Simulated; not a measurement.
# The valence band of VGe3 as photoemission sees it, part 4 of 6

What would valence photoemission of VGe3 look like, and what sets its shape?

DFT, PBE, plane-wave PAW, default files, scalar-relativistic (the session's first sound run).

So far, pressure (GPa): step 2 (self-consistent run, DOS and bands, PBE) 28.5; step 3 (with spin–orbit coupling, PBE spin-orbit) 28.5.

The database entry behind the starting cell is an old determination (1944), so it need not match the best structure at ambient conditions.

## 4. Antiparallel moments

This step: DFT, PBE, plane-wave PAW, default files, scalar-relativistic.

The spectrum can hang on the magnetic order, so an antiparallel start is tried.

input.yaml reads:

```yaml
crystal:
  lattice:
    - [4.768, 0.0, 0.0]
    - [0.0, 4.768, 0.0]
    - [0.0, 0.0, 4.768]
  atoms:
    - { symbol: Ge, position: [0.0, 0.5, 0.25] }
    - { symbol: Ge, position: [0.0, 0.5, 0.75] }
    - { symbol: Ge, position: [0.5, 0.25, 0.0] }
    - { symbol: Ge, position: [0.75, 0.0, 0.5] }
    - { symbol: Ge, position: [0.5, 0.75, 0.0] }
    - { symbol: Ge, position: [0.25, 0.0, 0.5] }
    - { symbol: V, position: [0.5, 0.5, 0.5], spin: 2.0 }
    - { symbol: V, position: [0.0, 0.0, 0.0], spin: -2.0 }
magnetization:
  spin_polarized: true
kpoints:
  mp_grid: { grid: [8, 8, 8] }
  band_path:
    path:
      - [[0.0, 0.0, 0.0], [0.0, 0.5, 0.0], [0.5, 0.5, 0.0], [0.0, 0.0, 0.0], [0.5, 0.5, 0.5], [0.0, 0.5, 0.0]]
      - [[0.5, 0.5, 0.5], [0.5, 0.5, 0.0]]
    npoints: 15
scf:
  occupations: { method: fermi_dirac, width: 0.05 }
  n_extra_bands: 20
hamiltonian:
  xc: pbe
  pseudopotentials: { kind: paw }
output:
  forces: true
  stress: true
  dos:
    projected: true
    de: 0.05
    e_range: [-30, 12]
    nscf_kmesh: { grid: [12, 12, 12] }
  fatbands: true
```

Launch:

```bash
> dft run input.yaml --threads 4 --pin off --max-ram 12288MiB --backend cpu --events-out ev --progress --plain --runs-dir out
```

Numbers of over 12 decimals in the logs are rounded to 6 here.

Log:

```text
[...]
Crystal: 8 atoms, lattice volume = 108.395 Å³
Basis set: ecut = 420 eV, 2103 PW (Γ), exchange–correlation on 64×64×64 points (8 copies of the dense FFT grid, shifted against one another)
Bands: 75, of which v1, the nominal top of the filled ones, is band 55 counted from 1 (54 counted from 0)
Symmetry: 24 space group operations
[...]
k-points: 45 of 512
[...]
Starting moments: Σ|m| = 4 μB on 2 of 8 sites
Starting magnetic order: altermagnet, i-wave, bulk spin-momentum locking; spin-degenerate planes through Γ normal to [0 1 -1], [0 1 1], [1 -1 0], [1 0 -1], [1 0 1], [1 1 0] of the run's lattice
[...]
SCF iter  16: F=-31591.287419 eV  HF=-31591.287419 eV  |F-HF|=2.34e-8  |Δ(HF+E_count)|=   2.42e-9  Δρ=2.80e-6 (↑1.40e-6 ↓2.80e-6)  dr2=2.61e-8  dr2_m=6.23e-10  M=-2.621 μB ∫|m|=2.887 μB  ethr=6.38e-12  ⟨swp⟩=6.2  Hψ=29143  notcnv=0
SCF 1 converged in 16 iterations: F = -31591.287419 eV  dr2 = 2.61e-8
[...]
WARN: the starting moments were not kept: 1 of 2 ended reversed and 1 kept their direction, counting a site from 0.1 μB. The largest reversed, site 6 (counted from 0, in the order of the report's site_moments_mub), started with +2.0 μB and closes at -1.1e0 μB in its sphere. The starting moments cancel, and the net magnetisation is 2.7e0 μB in size, over 0.1 of its absolute magnetisation of 2.8e0 μB. The SCF closed on [...]
[...]
SCF converged after 16 iterations
Magnetization: -2.6210 μB (53.6895 up, 56.3105 down)
Absolute magnetization: 2.8808 μB (∫|ρ↑−ρ↓|, with the PAW one-centre terms)
[...]
Per-site moments (μB) at R_I (Å): [(0.00317668, 0.983400), (0.00317668, 0.983400), (0.00317668, 0.983400), (0.00317668, 0.983400), (0.00317668, 0.983400), (0.00317668, 0.983400), (-1.096298, 1.099475), (-1.096301, 1.099475)]
Free energy (F): -31591.287419 eV
[...]
Internal energy: -31591.248939 eV  (E = F + TS)
E sigma→0 (E₀):  -31591.268179 eV
Entropy (-TS):   -0.038480 eV (-4.810 meV/atom)
Fermi energy:    16.908761 eV
[...]
--- Forces (eV/Å), atoms counted from 1 ---
  atom   1  Ge     0.00000000     0.00000000    -0.00001029
  atom   2  Ge     0.00000000     0.00000000     0.00001029
  atom   3  Ge     0.00000000    -0.00001029     0.00000000
  atom   4  Ge     0.00001029     0.00000000     0.00000000
  atom   5  Ge    -0.00000000     0.00001029     0.00000000
  atom   6  Ge    -0.00001029     0.00000000     0.00000000
  atom   7  V      0.00000000    -0.00000000     0.00000000
  atom   8  V     -0.00000000     0.00000000     0.00000000
  max |Σ_I F_I| component: 3.70e-17 eV/Å
--- Stress (GPa, compression-positive) ---
       28.483717      -0.000000       0.000000
       -0.000000      28.483717       0.000000
        0.000000       0.000000      28.483717
  P = ⅓ Tr σ = 28.4837 GPa (284.837 kbar)
--- Band table (eV; the first three rows and the last of 90) ---
  k-point 0 ↑: bands = [... 51 lower, 14.4144, 14.4144, 16.8890, 16.8890, 16.8890, 17.8654, 17.8654, 17.8654, ... 16 higher]
  k-point 1 ↑: bands = [... 51 lower, 15.3290, 15.3290, 16.7496, 16.9207, 16.9207, 17.0242, 17.8722, 17.8722, ... 16 higher]
  k-point 2 ↑: bands = [... 51 lower, 16.2864, 16.2864, 16.3705, 16.7974, 17.0270, 17.0270, 17.9301, 17.9301, ... 16 higher]
  k-point 44 ↓: bands = [... 51 lower, 16.1318, 16.1318, 16.1318, 16.1318, 16.1318, 19.0131, 19.0131, 19.0131, ... 16 higher]
```

Elapsed: 36 s, on 4 threads of AMD EPYC 9R14 (Zen 4), shared host; peak memory 1.1 GiB.

This step gave:

| Property | Result |
| --- | --- |
| free energy | -31591.2874 eV |
| energy at zero smearing | -31591.2682 eV |
| smearing term TS | 0.03848 eV |
| magnetization | -2.621 μB |
| absolute magnetization | 2.881 μB |
| site moments | 0.003177, 0.003177, 0.003177, 0.003177, 0.003177, 0.003177, -1.096, -1.096 μB |
| symmetry operations | 24 |
| pressure | 28.48 GPa |
| DOS at the Fermi level | 4.522 states/eV/cell |

Electronic bands along the path, in eV, zero at the Fermi level; # counts the bands kept:

```
          point  up #15  up #16  up #17  up #18  down #18  down #19  down #20  down #21
              Γ   -2.50   -0.02   -0.02   -0.02     -0.99      0.73      0.73      0.73
0.53 of the way   -0.52   -0.52    0.09    0.14     -0.56     -0.10      0.36      0.36
              X    0.03    0.03    0.37    0.37     -0.34      1.16      1.16      1.16
0.53 of the way   -0.43   -0.21    0.55    0.68     -0.33      1.04      1.04      1.50
              M    0.15    0.15    0.60    0.82     -0.34      0.85      1.74      1.86
0.53 of the way   -0.79   -0.51    0.03    0.27     -0.51      0.09      0.17      0.77
              Γ   -2.50   -0.02   -0.02   -0.02     -0.99      0.73      0.73      0.73
0.47 of the way   -0.50   -0.50    0.21    0.21     -0.67     -0.67      0.99      0.99
              R    0.07    0.07    0.07    0.07     -0.78      2.10      2.10      2.10
0.47 of the way   -0.21   -0.21    0.49    0.49     -0.55      0.70      0.70      1.69
              X    0.03    0.03    0.37    0.37     -0.34      1.16      1.16      1.16
      jump to R    0.07    0.07    0.07    0.07     -0.78      2.10      2.10      2.10
0.47 of the way    0.33    0.37    0.39    0.39     -0.52      1.14      1.34      1.50
              M    0.15    0.15    0.60    0.82     -0.34      0.85      1.74      1.86
```

Of the projections kept (Ge s, Ge p, V s, V d, not projected), the largest for each band there; the rest of the weight can lie on other orbitals:

```
point     up #15     up #16     up #17     up #18  down #18   down #19   down #20   down #21
    Γ  Ge s 0.61   V d 0.78   V d 0.78   V d 0.78  V d 0.84  Ge p 0.87  Ge p 0.87  Ge p 0.87
    X  Ge p 0.67  Ge p 0.67  Ge p 0.50  Ge p 0.50  V d 0.59   V d 0.85   V d 0.85   V d 0.47
    M   V d 0.75   V d 0.75   V d 0.91   V d 0.97  V d 0.98  Ge p 0.65   V d 0.73  Ge p 0.43
    Γ  Ge s 0.61   V d 0.78   V d 0.78   V d 0.78  V d 0.84  Ge p 0.87  Ge p 0.87  Ge p 0.87
    R   V d 0.68   V d 0.68   V d 0.68   V d 0.68  V d 0.78  Ge p 0.65  Ge p 0.65  Ge p 0.65
    X  Ge p 0.67  Ge p 0.67  Ge p 0.50  Ge p 0.50  V d 0.59   V d 0.85   V d 0.85   V d 0.47
```

Side by side:

```
                               quantity  this run  base run  difference
DOS at the Fermi level (states/eV/cell)    4.5223    4.5224     -1.0e-4
```

No antiparallel state was reached.

Of the bands kept, 9 cross the Fermi level on this path, both spins counted.

## 5. With LDA

This step: DFT, LDA, plane-wave PAW, default files, scalar-relativistic.

The run is repeated with LDA on the same cell, to see how much the levels hang on the functional.

input.yaml, as its differences from that of step 4:

```diff
@@ -13,3 +13,3 @@
     - { symbol: V, position: [0.5, 0.5, 0.5], spin: 2.0 }
-    - { symbol: V, position: [0.0, 0.0, 0.0], spin: -2.0 }
+    - { symbol: V, position: [0.0, 0.0, 0.0], spin: 2.0 }
 magnetization:
@@ -27,3 +27,3 @@
 hamiltonian:
-  xc: pbe
+  xc: lda
   pseudopotentials: { kind: paw }
```

Log:

```text
[...]
Crystal: 8 atoms, lattice volume = 108.395 Å³
Basis set: ecut = 420 eV, 2103 PW (Γ)
Bands: 75, of which v1, the nominal top of the filled ones, is band 55 counted from 1 (54 counted from 0)
Symmetry: 48 space group operations
[...]
k-points: 35 of 512
[...]
Starting moments: Σ|m| = 4 μB on 2 of 8 sites
[...]
SCF iter  13: F=-31013.073832 eV  HF=-31013.073832 eV  |F-HF|=3.64e-11  |Δ(HF+E_count)|=  8.84e-10  Δρ=1.21e-7 (↑1.21e-7 ↓4.92e-8)  dr2=3.61e-11  dr2_m=2.29e-12  M=2.320 μB ∫|m|=2.429 μB  ethr=5.86e-12  ⟨swp⟩=6.4  Hψ=19513  notcnv=0
SCF 1 converged in 13 iterations: F = -31013.073832 eV  dr2 = 3.61e-11
[...]
SCF converged after 13 iterations
Magnetization: 2.3205 μB (56.1602 up, 53.8398 down)
Absolute magnetization: 2.4266 μB (∫|ρ↑−ρ↓|, with the PAW one-centre terms)
[...]
Per-site moments (μB) at R_I (Å): [(0.0044473, 0.983400), (0.0044473, 0.983400), (0.0044473, 0.983400), (0.0044473, 0.983400), (0.0044473, 0.983400), (0.0044473, 0.983400), (0.940387, 1.099475), (0.940387, 1.099475)]
Free energy (F): -31013.073832 eV
[...]
Internal energy: -31013.023287 eV  (E = F + TS)
E sigma→0 (E₀):  -31013.048559 eV
Entropy (-TS):   -0.050545 eV (-6.318 meV/atom)
Fermi energy:    16.474672 eV
[...]
--- Stress (GPa, compression-positive) ---
       17.511837       0.000000       0.000000
       -0.000000      17.511837       0.000000
       -0.000000       0.000000      17.511837
  P = ⅓ Tr σ = 17.5118 GPa (175.118 kbar)
--- Band table (eV; the first three rows and the last of 70) ---
  k-point 0 ↑: bands = [... 51 lower, 13.9708, 13.9708, 15.6763, 15.6763, 15.6763, 17.3461, 17.3461, 17.3461, ... 16 higher]
  k-point 1 ↑: bands = [... 51 lower, 14.7343, 14.8041, 15.5701, 15.7255, 15.7255, 16.3620, 17.2514, 17.2514, ... 16 higher]
  k-point 2 ↑: bands = [... 51 lower, 15.2734, 15.6592, 15.6592, 15.9491, 15.9491, 16.1982, 17.0345, 17.0345, ... 16 higher]
  k-point 34 ↓: bands = [... 51 lower, 16.4884, 16.4884, 16.4884, 16.4884, 16.4884, 18.6210, 18.6210, 18.6210, ... 16 higher]
```

The job ended after 28 s (4 threads; peak memory 0.98 GiB; 1.8 min of CPU time).

Numbers from this step:

```
free energy                                    : -31013.0738 eV
energy at zero smearing                        : -31013.0486 eV
smearing term TS                               : 0.05054 eV
Fermi energy                                   : 16.47 eV
magnetization                                  : 2.320 μB
absolute magnetization                         : 2.427 μB
site moments                                   : 0.004447, 0.004447, 0.004447, 0.004447, 0.004447, 0.004447, 0.9404, 0.9404 μB
symmetry operations                            : 48
pressure                                       : 17.51 GPa
share of occupied states in no projected shell : 0.004 of the occupied states in the window
DOS at the Fermi level                         : 5.500 states/eV/cell
```

The electronic bands at the labelled points (eV, zero at the Fermi level; # counts the bands kept):

```
          point  up #17  up #18  up #20  up #21  down #13  down #14  down #15  down #16
              Γ   -0.80   -0.80    0.87    0.87     -2.47     -2.47     -2.47     -0.12
0.53 of the way   -0.45   -0.45    0.53    0.53     -1.08     -0.66     -0.49     -0.49
              X   -0.17   -0.17    1.18    1.24     -1.62     -1.62      0.06      0.06
0.53 of the way   -0.26   -0.13    1.13    1.61     -2.44     -2.34     -0.44     -0.24
              M   -0.32   -0.13    1.87    1.91     -1.45     -1.45      0.07      0.07
0.53 of the way   -0.56   -0.41    0.35    0.80     -1.17     -1.07     -0.76     -0.47
              Γ   -0.80   -0.80    0.87    0.87     -2.47     -2.47     -2.47     -0.12
0.47 of the way   -0.50   -0.50    1.03    1.03     -2.10     -1.22     -0.46     -0.46
              R   -0.59   -0.59    2.09    2.09      0.01      0.01      0.01      0.01
0.47 of the way   -0.35   -0.35    0.80    1.76     -1.51     -1.51     -0.20     -0.20
              X   -0.17   -0.17    1.18    1.24     -1.62     -1.62      0.06      0.06
      jump to R   -0.59   -0.59    2.09    2.09      0.01      0.01      0.01      0.01
0.47 of the way   -0.35   -0.34    1.42    1.55     -1.26     -1.26      0.24      0.31
              M   -0.32   -0.13    1.87    1.91     -1.45     -1.45      0.07      0.07
```

Of the projections kept (Ge s, Ge p, V s, V d, not projected), the largest for each band there; the rest of the weight can lie on other orbitals:

```
point    up #17    up #18     up #20     up #21   down #13   down #14   down #15   down #16
    Γ  V d 0.83  V d 0.83  Ge p 0.88  Ge p 0.88  Ge s 0.60  Ge s 0.60  Ge s 0.60   V d 0.79
    X  V d 0.58  V d 0.58   V d 0.85   V d 0.52   V d 0.57   V d 0.57  Ge p 0.67  Ge p 0.67
    M  V d 0.93  V d 0.98   V d 0.74   V d 0.72   V d 0.61   V d 0.61   V d 0.76   V d 0.76
    Γ  V d 0.83  V d 0.83  Ge p 0.88  Ge p 0.88  Ge s 0.60  Ge s 0.60  Ge s 0.60   V d 0.79
    R  V d 0.77  V d 0.77  Ge p 0.65  Ge p 0.65   V d 0.70   V d 0.70   V d 0.70   V d 0.70
    X  V d 0.58  V d 0.58   V d 0.85   V d 0.52   V d 0.57   V d 0.57  Ge p 0.67  Ge p 0.67
```

Simulated valence spectra by photon energy, shown to 13 eV, since a deeper line would dwarf them at some energies; the 100 % can be that line's tail at the edge; this run's widths, added to any smearing of the DOS itself: Gaussian 0.15 eV, Lorentzian 0.05 eV plus 0.03 an eV of depth. Intensity against binding energy, zero at the Fermi level; values in % of the maximum within 13 eV:

```
binding energy (eV)  21.2 eV  40.8 eV  1486.7 eV  5950 eV
               -1.0    0.631    0.555       2.08     1.14
               -0.5     1.38     1.26       2.99     1.85
                0.0     39.2     36.9       44.6     34.1
                0.5     85.2     83.9       88.8     68.3
                1.0     29.2     26.1       42.9     39.5
                1.5     38.2     32.2       55.7     48.2
                2.0     45.5     36.0       66.5     54.2
                2.5     34.2     22.2       58.3     46.8
                3.0     37.1     20.6       72.0     60.5
                3.5     28.8     14.4       66.5     62.4
                4.0     23.5     10.6       63.0     63.7
                4.5     18.0     7.55       53.1     55.7
                5.0     20.4     7.99       60.0     61.9
                5.5     18.6     6.48       53.1     52.1
                6.0     11.9     3.60       35.8     34.3
                6.5     5.41     2.92       34.0     46.9
                7.0     9.51     4.83       67.5     98.2
                7.5     9.48     4.21       62.3     87.9
                8.0     8.48     3.63       53.6     73.9
                8.5     7.18     3.13       46.3     63.5
                9.0     6.33     2.86       43.1     59.2
                9.5     5.88     2.75       43.0     59.6
               10.0     6.58     3.14       50.7     71.5
               10.5     8.31     3.85       65.6     93.6
               11.0     5.45     2.68       50.5     70.3
               11.5        -     1.85       43.1     60.1
               12.0        -     2.00       54.5     77.6
               12.5        -     1.66       48.7     68.5
```

Spectra as before, but with a recipe of its own (widths, and in some runs the light), which changes peak heights and what is resolved: Gaussian 0.15 eV, Lorentzian 0.05 eV plus 0.03 times the binding energy, unpolarised light, analyser at 90°, Fermi edge at 77 K; some photon energies differ too.

Side by side:

```
                               quantity  this run  base run  difference
DOS at the Fermi level (states/eV/cell)    5.5002    4.5224       0.978
```

## 6. With PBEsol

This step: DFT, PBEsol, plane-wave PAW, default files, scalar-relativistic.

The run is repeated with PBEsol on the same cell, to see how much the levels hang on the functional.

input.yaml, as its differences from that of step 5:

```diff
@@ -27,3 +27,3 @@
 hamiltonian:
-  xc: lda
+  xc: pbesol
   pseudopotentials: { kind: paw }
```

Log:

```text
[...]
Crystal: 8 atoms, lattice volume = 108.395 Å³
Basis set: ecut = 420 eV, 2103 PW (Γ), exchange–correlation on 64×64×64 points (8 copies of the dense FFT grid, shifted against one another)
Bands: 75, of which v1, the nominal top of the filled ones, is band 55 counted from 1 (54 counted from 0)
Symmetry: 48 space group operations
[...]
k-points: 35 of 512
[...]
Starting moments: Σ|m| = 4 μB on 2 of 8 sites
[...]
SCF iter  13: F=-31289.332970 eV  HF=-31289.332970 eV  |F-HF|=2.44e-10  |Δ(HF+E_count)|=  4.73e-11  Δρ=2.15e-7 (↑2.15e-7 ↓1.87e-7)  dr2=2.67e-10  dr2_m=3.88e-13  M=2.574 μB ∫|m|=2.777 μB  ethr=1.00e-12  ⟨swp⟩=6.2  Hψ=19661  notcnv=0
SCF 1 converged in 13 iterations: F = -31289.332970 eV  dr2 = 2.67e-10
[...]
SCF converged after 13 iterations
Magnetization: 2.5738 μB (56.2869 up, 53.7131 down)
Absolute magnetization: 2.7725 μB (∫|ρ↑−ρ↓|, with the PAW one-centre terms)
[...]
Per-site moments (μB) at R_I (Å): [(1.0316213659106115e-5, 0.983400), (1.0316213659174243e-5, 0.983400), (1.0316213659093506e-5, 0.983400), (1.0316213658726254e-5, 0.983400), (1.0316213659018906e-5, 0.983400), (1.0316213658728346e-5, 0.983400), (1.060778, 1.099475), (1.060778, 1.099475)]
Free energy (F): -31289.332970 eV
[...]
Internal energy: -31289.292156 eV  (E = F + TS)
E sigma→0 (E₀):  -31289.312563 eV
Entropy (-TS):   -0.040814 eV (-5.102 meV/atom)
Fermi energy:    16.729856 eV
[...]
--- Stress (GPa, compression-positive) ---
       21.980215       0.000000       0.000000
        0.000000      21.980215       0.000000
        0.000000       0.000000      21.980215
  P = ⅓ Tr σ = 21.9802 GPa (219.802 kbar)
--- Band table (eV; the first three rows and the last of 70) ---
  k-point 0 ↑: bands = [... 51 lower, 14.2335, 14.2335, 15.8005, 15.8005, 15.8005, 17.4938, 17.4938, 17.4938, ... 16 higher]
  k-point 1 ↑: bands = [... 51 lower, 14.9573, 15.0628, 15.6946, 15.8501, 15.8501, 16.5358, 17.3947, 17.3947, ... 16 higher]
  k-point 2 ↑: bands = [... 51 lower, 15.3989, 15.8440, 15.8440, 16.1087, 16.1087, 16.4558, 17.1683, 17.1683, ... 16 higher]
  k-point 34 ↓: bands = [... 51 lower, 16.7856, 16.7856, 16.7856, 16.7856, 16.7856, 18.8790, 18.8790, 18.8790, ... 16 higher]
```

It took 27 s on 4 threads; peak memory 0.99 GiB.

This step gave:

| Quantity | Value |
| --- | --- |
| free energy | -31289.3330 eV |
| energy at zero smearing | -31289.3126 eV |
| smearing term TS | 0.04081 eV |
| Fermi energy | 16.73 eV |
| magnetization | 2.574 μB |
| absolute magnetization | 2.772 μB |
| site moments | 1.03e-5, 1.03e-5, 1.03e-5, 1.03e-5, 1.03e-5, 1.03e-5, 1.061, 1.061 μB |
| pressure | 21.98 GPa |
| share of occupied states in no projected shell | 0.0043 of the occupied states in the window |
| DOS at the Fermi level | 4.739 states/eV/cell |

Electronic bands along the path, in eV, zero at the Fermi level; # counts the bands kept:

```
          point  up #18  up #19  up #20  up #21  down #15  down #16  down #17  down #18
              Γ   -0.93    0.76    0.76    0.76     -2.48     -0.05     -0.05     -0.05
0.53 of the way   -0.53   -0.11    0.41    0.41     -0.51     -0.51      0.10      0.12
              X   -0.30    1.16    1.16    1.20      0.04      0.04      0.36      0.36
0.53 of the way   -0.27    1.04    1.07    1.55     -0.43     -0.22      0.53      0.65
              M   -0.28    0.86    1.80    1.87      0.12      0.12      0.56      0.79
0.53 of the way   -0.48    0.11    0.22    0.78     -0.78     -0.49      0.02      0.24
              Γ   -0.93    0.76    0.76    0.76     -2.48     -0.05     -0.05     -0.05
0.47 of the way   -0.62   -0.62    1.00    1.00     -0.48     -0.48      0.20      0.20
              R   -0.73    2.10    2.10    2.10      0.05      0.05      0.05      0.05
0.47 of the way   -0.49    0.73    0.73    1.71     -0.20     -0.20      0.46      0.46
              X   -0.30    1.16    1.16    1.20      0.04      0.04      0.36      0.36
      jump to R   -0.73    2.10    2.10    2.10      0.05      0.05      0.05      0.05
0.47 of the way   -0.47    1.17    1.37    1.52      0.30      0.35      0.37      0.37
              M   -0.28    0.86    1.80    1.87      0.12      0.12      0.56      0.79
```

Of the projections kept (Ge s, Ge p, V s, V d, not projected), the largest for each band there; the rest of the weight can lie on other orbitals:

```
point    up #18     up #19     up #20     up #21   down #15   down #16   down #17   down #18
    Γ  V d 0.84  Ge p 0.87  Ge p 0.87  Ge p 0.87  Ge s 0.61   V d 0.78   V d 0.78   V d 0.78
    X  V d 0.58   V d 0.85   V d 0.85   V d 0.48  Ge p 0.66  Ge p 0.66  Ge p 0.50  Ge p 0.50
    M  V d 0.98  Ge p 0.65   V d 0.73  Ge p 0.43   V d 0.75   V d 0.75   V d 0.91   V d 0.97
    Γ  V d 0.84  Ge p 0.87  Ge p 0.87  Ge p 0.87  Ge s 0.61   V d 0.78   V d 0.78   V d 0.78
    R  V d 0.77  Ge p 0.64  Ge p 0.64  Ge p 0.64   V d 0.68   V d 0.68   V d 0.68   V d 0.68
    X  V d 0.58   V d 0.85   V d 0.85   V d 0.48  Ge p 0.66  Ge p 0.66  Ge p 0.50  Ge p 0.50
```

The two runs compared:

```
                               quantity  this run  base run  difference
DOS at the Fermi level (states/eV/cell)    4.7389    4.5224       0.216
```

Of the bands kept, 9 cross the Fermi level on this path, both spins counted.

[end of part 4 of 6]

[Logs are printed without paths, hosts, clocks, repeated set-up lines and the standing remarks that a program may print on its own settings, such as how far it seeks lower states.]

[Hosts, paths, dates, database ids (printed as entryN), source tags and the programs' standing remarks are cut or masked in the printed files.]

[Maps of the electrostatic potential energy from the program leave out the sawtooth potential of an applied field or a dipole correction, so their vacuum need not be flat; work functions include it.]

[Peak lists hold at most the 14 tallest peaks of each spectrum; further lines can be left out.]
